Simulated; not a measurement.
# TaC: pressure against volume, fitted and tested on a withheld row

The database entry behind the starting cell differs from later determinations by our own check (0.1 to 0.3 % short, probably kX units), so it need not match the best structure at ambient conditions.

System: TaC, 1 Ta and 1 C in the cell, space group Fm-3m. From the study “Grüneisen parameters and expansion of TaC (Fm-3m)”.

Method: DFT LDA, scalar-relativistic, plane waves, PAW; PAW set soft_1. Settings shared by all rows: cutoff 420 eV, 16×16×16 k-mesh, Methfessel-Paxton occupations, smearing width 0.2 eV, search for lower states off, PAW set soft 1.

Each row is one run; the cell is scaled evenly and the fractional positions agree within 0.0002.

Results; the value marked ? is withheld (times on 8 threads of Arm Neoverse V1, shared host):

| volume (Å³/atom) | pressure (GPa) | time |
| --- | --- | --- |
| 10.426 | 11.68 | 0.77 s |
| 10.587 | 5.61 | 0.67 s |
| 10.909 | ? | 1.3 s |
| 11.071 | -10.00 | 0.63 s |
| 11.286 | -15.84 | 0.68 s |

Q: What pressure should the row at volume = 10.909 Å³/atom hold? Fit a suitable law to the other rows.

**Law.** The bulk modulus is B = −dP/d ln V, and it changes with volume, so the pressure is fitted as a parabola in u = ln(V/10.909). In symbols, P = c0 + c1 u + c2 u², with pressure in GPa.

**Fit.** Least squares on 4 rows gives c0 = -5.1837, c1 = -338.608 and c2 = 741.047.

| volume (Å³/atom) | u | computed | fit | computed − fit |
| --- | --- | --- | --- | --- |
| 10.426 | -0.045285 | 11.68 | 11.670 | 0.010 |
| 10.587 | -0.029961 | 5.61 | 5.627 | -0.017 |
| 11.071 | 0.014741 | -10.00 | -10.014 | 0.014 |
| 11.286 | 0.033975 | -15.84 | -15.832 | -0.008 |

At V = 10.909, where u = 0, the slope gives B = −dP/d ln V = 339 GPa. The fit crosses zero pressure at u = -0.0148, V = 10.75 Å³/atom.

**Prediction.** At volume = 10.909 Å³/atom, u = 0, so the law predicts -5.184 GPa. The computed value is -5.19 GPa, within one unit of its last digit of the prediction. The row lies between fitted rows, so this is an interpolation.

[Hosts, paths, dates, database ids (printed as entryN), source tags and the programs' standing remarks are cut or masked in the printed files.]

[A step with changed settings may run another functional than the one named; its input shows which.]
